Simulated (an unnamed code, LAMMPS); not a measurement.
# Glassy CaAl2SiO6 (130 atoms): geometry optimisation

Aim: bring glassy CaAl2SiO6 (130 atoms) to a nearby minimum of the energy and see what moves.

Calculated with the unnamed code; Kohn-Sham DFT, revPBE, PAW (set soft_2), plane waves.

Measured values to set the calculation against. A Ca0.33Al0.67Si0.33O2 glass plate was measured by high-energy x-ray diffraction at 20 K and the Si-O distance was fitted in the PDF (“Polyhedral units and network connectivity in calcium aluminosilicate glasses from high-energy x-ray diffraction”, 2000, arxiv:cond-mat/0007490): nearest Si–O distance 1.6 Å; nearest Al–O distance 1.75 Å; number of O about Al 3.95; nearest Ca–O distance 2.34 Å; number of O about Ca 5.3.

## (1) Set-up

The cell holds 130 atoms: 26 Al, 13 Ca, 78 O and 13 Si. Cell: a = 11.756 Å, b = 11.756 Å, c = 11.756 Å, α = 90.0°, β = 90.0°, γ = 90.0°. 130 atoms (26 Al, 13 Ca, 78 O, 13 Si) placed at random at 2.9 g/cm³, melted at 4500 K for 20 ps at fixed volume with the Morse and Coulomb pair potential with partial charges (Pedone, Malavasi, Menziani, Cormack and Segre, J. Phys. Chem. B 110, 11780 (2006)). Quenched from 4500 K to 300 K at 10 K/ps and fixed volume, held 5 ps.

What the set-up can't give: The quench rate of 10 K/ps is orders of magnitude faster than experiment, which tends to freeze in extra defects. The network of bonds at the start is that of the classical potential that made the cell. Only the Γ point is sampled, in a cell whose shortest periodic width is 12 Å.

## (2) Single point at the start

The forces at the start show how far the geometry lies from a minimum of this functional.

The input, input.yaml:

```yaml
crystal:
  lattice:
    - [11.7561, 0.0, 0.0]
    - [0.0, 11.7561, 0.0]
    - [0.0, 0.0, 11.7561]
  atoms:
    - { symbol: Al, position: [0.23093, 0.36923, 0.4575] }
    - { symbol: Al, position: [0.30399, 0.26528, 0.02212] }
    - { symbol: Al, position: [0.30872, 0.9834, 0.04934] }
    - { symbol: Al, position: [0.10475, 0.60583, 0.49508] }
    [... 120 atom lines left out ...]
    - { symbol: Si, position: [0.63791, 0.9454, 0.3538] }
    - { symbol: Si, position: [0.76221, 0.38187, 0.6995] }
    - { symbol: Si, position: [0.21984, 0.44427, 0.20798] }
    - { symbol: Si, position: [0.96119, 0.20399, 0.23365] }
    - { symbol: Si, position: [0.45927, 0.81602, 0.19394] }
    - { symbol: Si, position: [0.29332, 0.75456, 0.39328] }
kpoints:
  mp_grid: { grid: [1, 1, 1] }
hamiltonian:
  xc: revpbe
scf:
  occupations: { method: gaussian, width: 0.05 }
output:
  forces: true
  stress: true
  populations: intrinsic
  dos:
    method: { smearing: { sigma: 0.08 } }
    de: 0.1
    projected: { site_lists: { Al: [Al], Ca: [Ca], O: [O], Si: [Si] } }
  eigenvalues: true
```

Started as:

```bash
> dft run input.yaml --threads 4 --pin off --max-ram 8192MiB --backend cpu --events-out ev --progress --plain --runs-dir out
```

Wall time 71 s (4 threads of Arm Neoverse N1, shared host); peak memory 2.4 GiB; 4.6 min of CPU time.

The run gave:

* free energy: -90509.1113 eV
* free energy per atom: -696.2239 eV/atom
* SCF cycles: 10
* pressure: 8.064 GPa
* r.m.s. force component: 1.296 eV/Å
* longest force: 4.296 eV/Å
* Fermi energy: 7.131 eV
* gap (highest filled to lowest empty level): 3.548 eV

The r.m.s. force component of 1.3 eV/Å and the pressure of 8.1 GPa set the starting point.

Length of the force by element:

```tsv
element	coordination	atoms	mean length of the force (eV/Å)	spread	least	most
Al	all	26	2.18	0.814	0.730	3.87
Ca	all	13	0.863	0.467	0.306	1.86
O	all	78	2.03	0.950	0.325	4.30
Si	all	13	2.78	0.959	0.696	4.07
```

## (3) Relaxation

The atoms are relaxed in the fixed cell, aiming at the force tolerance of the input.

input.yaml, the sections that differ from step 2:

```yaml
output:
  forces: true
relax:
  f_tol: 0.03
  max_steps: 200
# crystal, kpoints, hamiltonian, scf: as in step 2
```

Wall time 9.3 min (4 threads); peak memory 2.3 GiB.

Step by step:

```tsv
step	energy less that of the first step (eV)	largest force component (eV/Å)
1	0.0000	4.0045
2	-6.7040	2.4051
3	-10.0947	1.0667
4	-11.0473	0.4958
5	-11.2569	0.3121
6	-11.3283	0.2733
7	-11.3991	0.1233
8	-11.4598	0.1680
9	-11.4683	0.2000
10	-11.4206	0.2319
11	-11.4852	0.1081
12	-11.4623	0.1992
13	-11.4866	0.0973
14	-11.4914	0.0324
15	-11.4900	0.0511
16	-11.4922	0.0116
```

Relaxation steps 10, 12, 15 were tried and not accepted.

The atoms that moved most (Å):

```tsv
atom	dx	dy	dz	length
O108	-0.307	0.358	-0.099	0.482
O44	-0.361	-0.098	-0.263	0.457
O43	-0.193	-0.276	0.290	0.444
O83	-0.274	0.290	-0.080	0.407
O77	-0.108	0.367	-0.120	0.401
O42	-0.026	0.369	0.092	0.381
O64	-0.201	0.219	-0.233	0.377
O110	0.230	0.176	-0.205	0.355
```

The relaxation changed the energy by -88.4 meV/atom, and atoms moved by 0.21 Å r.m.s., 0.48 Å at most.

## (4) Distances and neighbours after relaxation

Bonds before and after, by the cutoffs listed below:

```tsv
pair	bonds before	bonds after	mean before (Å)	mean after (Å)	spread before (Å)	spread after (Å)
O-Al	108	109	1.787	1.812	0.094	0.066
O-Ca	83	80	2.574	2.493	0.211	0.185
O-Si	52	52	1.617	1.649	0.064	0.036
```

Density 2.90 g/cm³, 12.50 Å³ an atom.

g(r), total and by pair (bins of 0.2 Å):

```tsv
r (Å)	total	O-O	O-Al	O-Ca	O-Si	Al-Al	Al-Ca
1.50	0.06	0.00	0.00	0.00	0.52	0.00	0.00
1.70	2.74	0.00	5.55	0.00	11.67	0.00	0.00
1.90	1.12	0.00	4.66	0.00	0.00	0.00	0.00
2.10	0.09	0.00	0.39	0.00	0.00	0.00	0.00
2.30	0.40	0.00	0.00	3.34	0.00	0.00	0.00
2.50	0.72	0.86	0.10	3.11	0.00	0.29	0.00
2.70	1.35	3.09	0.17	1.43	0.00	0.53	0.00
2.90	0.97	1.98	0.34	0.45	0.08	1.11	0.00
3.10	1.43	1.84	0.60	0.45	0.41	4.79	2.76
3.30	1.17	1.21	0.71	0.53	1.06	3.54	1.94
3.50	0.84	0.52	1.04	0.72	0.87	0.48	2.05
3.70	1.00	0.64	1.33	0.97	1.34	0.28	2.08
3.90	0.93	0.57	1.23	0.78	1.18	0.50	1.53
4.10	1.05	0.50	1.50	1.29	1.94	0.57	0.80
4.30	1.18	0.73	1.89	1.13	1.73	0.51	0.42
4.50	0.97	0.86	1.23	0.98	1.17	0.38	0.67
4.70	1.03	1.06	1.10	1.35	0.61	0.78	1.21
4.90	1.04	1.41	0.64	1.17	0.71	1.04	0.71
5.10	0.93	1.24	0.45	1.18	0.73	1.10	0.58
5.30	0.91	1.19	0.58	1.09	0.62	1.50	0.69
5.50	0.97	1.24	0.84	0.75	0.74	0.95	0.69
5.70	0.98	1.01	0.85	0.95	0.92	1.18	1.06
```

Bonds by pair of elements; cutoffs follow the first minimum of g(r), held within bounds set by covalent radii, and pairs that aren't listed don't count as bonded:

```tsv
pair A-B	cutoff (Å)	bonds	mean length (Å)	spread (Å)	shortest (Å)	B about A	A about B
O-Al	2.27	109	1.81	0.066	1.72	1.40	4.19
O-Ca	3.02	80	2.49	0.185	2.20	1.03	6.15
O-Si	2.12	52	1.65	0.036	1.58	0.667	4
```

How many atoms have how many bonded neighbours:

```tsv
element	mean	2	3	4	5	6	7	8
Al	4.19	0	0	21	5	0	0	0
Ca	6.15	0	0	0	3	7	1	2
O	3.09	10	51	17	0	0	0	0
Si	4	0	0	13	0	0	0	0
```

Bond angles (no mean is given where the spread exceeds 20°):

```tsv
angle	count	mean (°)	spread (°)
O-Ca-O	212	-	-
O-Al-O	176	108	16.3
Al-O-Ca	89	107	16.9
O-Si-O	78	109	5.4
Al-O-Al	57	120	16
```

Oxygen atoms by the number of network formers (Si, P, Ge, B, Al, As, Ga) bound to them:

```tsv
network formers bound to O	O atoms	per cent
0	0	0
1	11	14.1
2	51	65.4
3	16	20.5
```

Network units: each former by its oxygen neighbours and how many of them bridge to another former:

```tsv
former	O neighbours	bridging O	atoms
Si	4	2	2
Si	4	3	4
Si	4	4	7
Al	4	3	3
Al	4	4	18
Al	5	5	5
```

Bond length by coordination (bonds to H left out):

```tsv
element	coordination	atoms	mean bond length (Å)
Al	4	21	1.79
Al	5	5	1.87
Ca	5	3	2.40
Ca	6	7	2.49
Ca	7	1	2.52
Ca	8	2	2.57
O	2	10	1.69
O	3	51	1.97
O	4	17	2.18
```

Rings of the network by King's shortest-path rule, up to 12 atoms, one path for each pair of neighbours; H, halogens, alkali and alkaline-earth atoms are left out, and the last column divides by all other atoms, bonded or not:

```tsv
ring size (atoms)	rings	per network atom
4	3	0.026
6	14	0.12
8	23	0.197
10	27	0.231
12	21	0.179
```

First main peaks of g(r), for some of the pairs, lie near 2.7 Å (O-O), 1.8 Å (O-Al), 2.4 Å (O-Ca), 1.6 Å (O-Si), 3.1 Å (Al-Al) and 3.1 Å (Al-Ca). Counting bonds as in the table, 81 % of Al atoms have 4, 54 % of Ca atoms have 6, 65 % of O atoms have 3 and all Si atoms have 4 bonded neighbours. 65 % of the oxygens bridge two formers (Si and Al) and 14 % are non-bridging; 20 % join three. The commonest Al unit has 4 oxygens, 4 of them shared with other formers (18 of 26 atoms). Rings of 10 atoms are the most common (31 % of those counted); sizes run from 4 to 12, where the search stops.

## (5) Single point at the relaxed geometry

The electronic structure is read at the final geometry, in a run of its own.

The input, input.yaml:

```yaml
crystal:
  lattice:
    - [11.7561, 0.0, 0.0]
    - [0.0, 11.7561, 0.0]
    - [0.0, 0.0, 11.7561]
  atoms:
    - { symbol: Al, position: [0.24363, 0.36069, 0.46155] }
    - { symbol: Al, position: [0.31242, 0.26686, 0.02942] }
    - { symbol: Al, position: [0.31469, 0.98153, 0.06063] }
    - { symbol: Al, position: [0.10697, 0.5979, 0.49526] }
    [... 120 atom lines left out ...]
    - { symbol: Si, position: [0.63152, 0.94704, 0.35863] }
    - { symbol: Si, position: [0.7648, 0.3766, 0.68933] }
    - { symbol: Si, position: [0.21783, 0.44202, 0.21206] }
    - { symbol: Si, position: [0.95102, 0.20478, 0.21822] }
    - { symbol: Si, position: [0.45206, 0.80822, 0.20276] }
    - { symbol: Si, position: [0.29897, 0.76249, 0.39664] }
kpoints:
  mp_grid: { grid: [1, 1, 1] }
hamiltonian:
  xc: revpbe
scf:
  occupations: { method: gaussian, width: 0.05 }
output:
  forces: true
  stress: true
  populations: true
  dos:
    method: { smearing: { sigma: 0.1 } }
    de: 0.1
    projected: { site_lists: { Al: [Al], Ca: [Ca], O: [O], Si: [Si] } }
  eigenvalues: true
  write_density: true
  write_potential: true
  volumetric_format: npy
  elf: true
```

Elapsed: 76 s, on 4 threads; peak memory 2.4 GiB; 4.9 min of CPU time.

Read from the output:

```
free energy                                      : -90520.6035 eV
free energy per atom                             : -696.3123 eV/atom
SCF cycles                                       : 10
pressure                                         : 2.067 GPa
r.m.s. force component                           : 0.00337 eV/Å
longest force                                    : 0.01519 eV/Å
Fermi energy                                     : 7.159 eV
gap (highest filled to lowest empty level) : 3.644 eV
spilling of the projection                       : 0.01164
```

Löwdin charges by element and coordination (they lack the spilled electrons, 0.065 e an atom on average):

```tsv
element	coordination	atoms	mean charge (e)	spread	least	most
Al	all	26	1.29	0.0335	1.21	1.35
Al	4	21	1.30	0.0346	1.21	1.35
Al	5	5	1.29	0.0268	1.26	1.34
Ca	all	13	1.80	0.0111	1.78	1.82
Ca	5	3	1.79	0.006	1.79	1.80
Ca	6	7	1.79	0.0073	1.78	1.81
Ca	7	1	1.81	0	1.81	1.81
Ca	8	2	1.82	0.0018	1.81	1.82
O	all	78	-0.901	0.0745	-1.12	-0.774
O	2	10	-0.821	0.0285	-0.886	-0.774
O	3	51	-0.904	0.0615	-1.05	-0.801
O	4	17	-0.941	0.0904	-1.12	-0.819
Si	all	13	1.67	0.0335	1.61	1.72
```

Density of states as counts of states in windows of 1 eV (from the Fermi level), total and the larger projections:

```tsv
from (eV)	to (eV)	total	O p	Al p	O s
-18	-17	12.2	0.1	1.2	9.9
-17	-12	0.0	0.0	0.0	0.0
-12	-11	0.3	0.2	0.0	0.0
-11	-10	5.9	3.9	0.1	0.3
-10	-9	9.4	6.5	0.2	0.6
-9	-8	24.6	17.9	0.9	0.9
-8	-7	38.9	29.7	2.0	1.0
-7	-6	52.1	41.3	3.8	1.4
-6	-5	76.9	64.7	4.9	1.8
-5	-4	88.9	80.4	3.3	1.1
-4	-3	102.2	96.0	1.7	0.7
-3	-2	63.8	60.8	0.8	0.3
-2	-1	5.1	4.9	0.1	0.0
-1	1	0.0	0.0	0.0	0.0
1	2	2.0	0.0	0.1	0.5
2	3	0.0	0.0	0.0	0.0
3	4	33.7	2.2	4.0	2.5
4	5	61.9	3.6	7.5	3.3
```

Between -26 and -18 eV lie 222 more states.

The levels nearest the highest filled one (over half full), pooled over k-points and spins:

```tsv
level less the highest filled one (eV)	occupation
-0.354	2
-0.324	2
-0.253	2
-0.206	2
-0.133	2
0	2
3.64	0
5.00	0
5.05	0
5.07	0
5.17	0
5.25	0
```

Mean Löwdin charges: Al +1.29, Ca +1.80, O -0.90, Si +1.67 e (they miss 1.2 % of the electrons, so they add up to more than the cell's charge).

## (6) What came out

```yaml
energy_change_in_the_relaxation: -88.4 meV/atom
r_m_s_displacement: 0.207 Å
largest_displacement: 0.482 Å
free_energy_per_atom: -696.3123 eV/atom
pressure: 2.067 GPa
r_m_s_force_component: 0.00337 eV/Å
spacing_of_highest_filled_and_lowest_empty_level: 3.644 eV
wall_time_of_the_3_dft_runs: 12 min
```

Relaxation lowers the energy by 88.4 meV/atom and moves atoms by 0.21 Å r.m.s.; the r.m.s. force component goes from 1.3 to 0.0034 eV/Å, the pressure goes from 8.1 to 2.1 GPa, and the gap from 3.55 to 3.64 eV. By the final cutoffs 6 of 243 bonded pairs parted and 4 joined. From the first step to the last the energy fell by 11.492 eV, and the largest move was 0.48 Å (O108). The O-Ca bonds change most in mean length: from 2.574 Å (spread 0.211) to 2.493 Å (spread 0.185), and their number from 83 to 80. Counting bonds as in the table, 81 % of Al atoms have 4, 54 % of Ca atoms have 6, 65 % of O atoms have 3 and all Si atoms have 4 bonded neighbours. 65 % of the oxygens bridge two formers (Si and Al) and 14 % are non-bridging; 20 % join three. The highest filled and lowest empty levels differ by 3.64 eV (at Γ alone); a semilocal functional tends to put such gaps too low. In a disordered cell it changes from sample to sample, and tail or defect levels can set it.

Caveats: The starting topology of bonds comes from the classical model; in DFT 6 of its 243 bonded pairs passed out of the cutoffs and 4 came within them. The pressure of 2.1 GPa means that a free cell would grow at this level.

Against the measurements quoted at the start:

```tsv
quantity	measured	this cell	difference	method of the measurement
nearest Si–O distance	1.6 Å	1.65 Å	+3.1 %	high-energy XRD, Gaussian fit to PDF
nearest Al–O distance	1.75 Å	1.8 Å	+2.9 %	high-energy XRD, Gaussian fit to PDF
number of O about Al	3.95	4.19	+6.1 %	high-energy XRD, Gaussian fit to PDF
nearest Ca–O distance	2.34 Å	2.38 Å	+1.7 %	high-energy XRD, Gaussian fit to PDF
number of O about Ca	5.3	6.15	+16.1 %	high-energy XRD, Gaussian fit to PDF
```

The cell differs from the measured distances by up to 3.1 % and neighbour counts by up to 16.1 %. Distances of this cell are positions of the first main peak of g(r), or bond means where the peak is narrow; means over all bonds within a cutoff lie farther out for broad shells. The network comes from the model that made the cell; in DFT 6 of its 243 bonded pairs passed out of the cutoffs and 4 came within them. Our coordination numbers hang on a cutoff, and experiments count neighbours in their own ways.

[Logs are printed without paths, hosts, clocks, repeated set-up lines and the standing remarks that a program may print on its own settings, such as how far it seeks lower states.]

[Hosts, paths, dates, database ids (printed as entryN), source tags and the programs' standing remarks are cut or masked in the printed files.]
